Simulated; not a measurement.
**CoH: spin Hall conductivity from Wannier functions**

Aim: the intrinsic spin Hall conductivity of CoH and its change with filling.

Program: an electronic-structure code. Level of theory: LDA, plane waves, spinors with spin–orbit coupling; Wannier interpolation. Results are calculated unless marked as measured.

### Step 1. The starting structure

It takes space group Fm-3m (No. 225, cubic). Conventional cell: a = 3.686 Å, b = 3.686 Å, c = 3.686 Å, α = 90.00°, β = 90.00°, γ = 90.00°. Nearest to Co lie 6 H at 1.84 Å. Nearest to H lie 6 Co at 1.84 Å. Farther neighbours are not listed.

The cell is taken from the Materials Project. The cell comes from a database of computed structures and need not be a phase that has been made.

### Step 2. The state with spin–orbit coupling

Anomalous and spin Hall currents need spin–orbit coupling here, so the states are spinors from the start. The run fixes the density and the energy scale for the windows of the Wannier step. With the coupling on, the direction of the moments lowers the symmetry and decides which components may be finite. A path through the zone is solved too, as a test for the model.

Starting order: parallel moments, majority spin along (0.00, 0.00, 1.00).

input.yaml

```yaml
crystal:
  lattice:
    - [0.0, 1.84296171, 1.84296171]
    - [1.84296171, 0.0, 1.84296171]
    - [1.84296171, 1.84296171, 0.0]
  atoms:
    - { symbol: Co, position: [0.0, 0.0, 0.0], spin: 2.0, spin_axis: [0.0, 0.0, 1.0] }
    - { symbol: H, position: [0.5, 0.5, 0.5] }
kpoints:
  mp_grid: { grid: [10, 10, 10] }
  band_path:
    path:
      - [0.0, 0.0, 0.0]
      - [0.5, 0.0, 0.5]
      - [0.625, 0.25, 0.625]
      - [0.375, 0.375, 0.75]
      - [0.0, 0.0, 0.0]
      - [0.5, 0.5, 0.5]
    npoints: 15
scf:
  occupations: { method: fermi_dirac, width: 0.05 }
  n_extra_bands: 12
  max_iter: 120
hamiltonian:
  xc: lda
  pseudopotentials: { kind: nc_fr }
magnetization:
  noncollinear: true
  spin_orbit: true
basis:
  ecutwfc: 1040.0
output:
  write_bands: true
  eigenvalues: true
checkpoint:
  write: ck
```

On the command line:

```bash
$ dft run input.yaml --threads 2 --pin off --max-ram 5120MiB --backend cpu --events-out ev --progress --plain --runs-dir out
```

What it wrote:

```text
Error: no pseudopotential record for Co at <dir> Nothing was run.
  By this build's list the table `kind: nc_fr`, `accuracy: standard` of `hamiltonian.pseudopotentials` has no Co in this build's library.
Fix: name a record of your own for Co alone.
  For LDA this build's library has no other record for Co that a `kind: nc_fr` deck can take. What follows is what a deck of another `kind` or functional would find; either is another calculation.
  For LDA it has Co in tables that a scalar-relativistic kind selects in `hamiltonian.pseudopotentials`:
    kind: nc       accuracy: standard or stringent
    kind: paw      source: jth
  For PBE (`xc_functional: pbe` under `hamiltonian.pseudopotentials`) it has Co under
    kind: nc_fr    accuracy: standard or stringent
    kind: paw_fr   source: dft (records made by j only under `magnetization.spin_orbit: true`) (the limits of `source: dft`: that key's Limitations)
  For PBEsol (`xc_functional: pbesol` under `hamiltonian.pseudopotentials`) it has Co under
    kind: nc_fr    accuracy: standard or stringent
  To change Co alone, name a record of the deck's `kind` under `hamiltonian.pseudopotentials.paw`, as `Co: <path>` (`python -m dft.pseudopotential add <file.upf> <file.paw>` makes one from a UPF file).
  `python` is the interpreter of the environment that holds the engine's wheel, or a checkout's `.venv/bin/python`.
```

The job ended after 0.05 s (2 threads of Intel Xeon 6975P-C (Granite Rapids), shared host; peak memory 0.085 GiB).

The run ended with an error.

The program's message: “Error: no pseudopotential record for Co at <dir> Nothing was run.”

### Step 3. What came out

| Quantity | Value |
| --- | --- |
| Hall conductivities | none obtained |

In words: The self-consistent run ended with an error, so no Wannier model was built.

[Logs and program files are shortened in this print: banners, set-up blocks, solver, clock and traceback lines can be left out without a mark of their own.]

[Logs are printed without paths, hosts, clocks, repeated set-up lines and the standing remarks that a program may print on its own settings, such as how far it seeks lower states.]

[Hosts, paths, dates, database ids (printed as entryN), source tags and the programs' standing remarks are cut or masked in the printed files.]

[Where a cell is said to come from a database of computed structures, the database is the Materials Project.]

[Lattice constants of own cells that a recipe calls measured were typed without a cited source.]
